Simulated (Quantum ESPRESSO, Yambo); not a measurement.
An input for Quantum ESPRESSO 7.5 (SnS2 (P-3m1)):

```
&control
  calculation = 'nscf'
  prefix = 'x'
  outdir = 'o'
  pseudo_dir = 'pseudo'
/
&system
  ibrav = 0
  nat = 3
  ntyp = 2
  ecutwfc = 84.0
  nbnd = 64
  force_symmorphic = .true.
  noncolin = .true.
  lspinorb = .true.
/
&electrons
  conv_thr = 1e-9
  electron_maxstep = 80
  diago_full_acc = .true.
  diago_thr_init = 5e-6
/
ATOMIC_SPECIES
  Sn 118.71 Sn.upf
  S 32.06 S.upf
CELL_PARAMETERS angstrom
  3.6455998776 0.0000000284 0.0000000000
  -1.8227999634 3.1571820918 0.0000000000
  0.0000000000 0.0000000000 5.8934000000
ATOMIC_POSITIONS crystal
  Sn 0.0000000000 0.0000000000 0.0000000000
  S 0.3333333333 0.6666666667 0.2527495610
  S 0.6666666667 0.3333333333 0.7472504390
K_POINTS automatic
  15 15 8 0 0 0
```

```sh
OMP_NUM_THREADS=1 mpirun -n 16 pw.x -nk 4 -in pw.in > pw.out
```

How long will it take on 16 MPI ranks of Arm Neoverse V2, shared host, and how much memory?

It took 74 s; on shared hardware allow 37 s to 2.5 min. Peak host memory was 1.0 GiB.

[Paths, hosts, dates, memory and timing lines, banners, echoed tables and standing remarks are left out of the program output.]

[Logs are printed without paths, hosts, clocks, repeated set-up lines and the standing remarks that a program may print on its own settings, such as how far it seeks lower states.]

[Runs of the session that timed out or met a known fault of the program may be left out.]

[Hosts, paths, dates, database ids (printed as entryN), source tags and the programs' standing remarks are cut or masked in the printed files.]
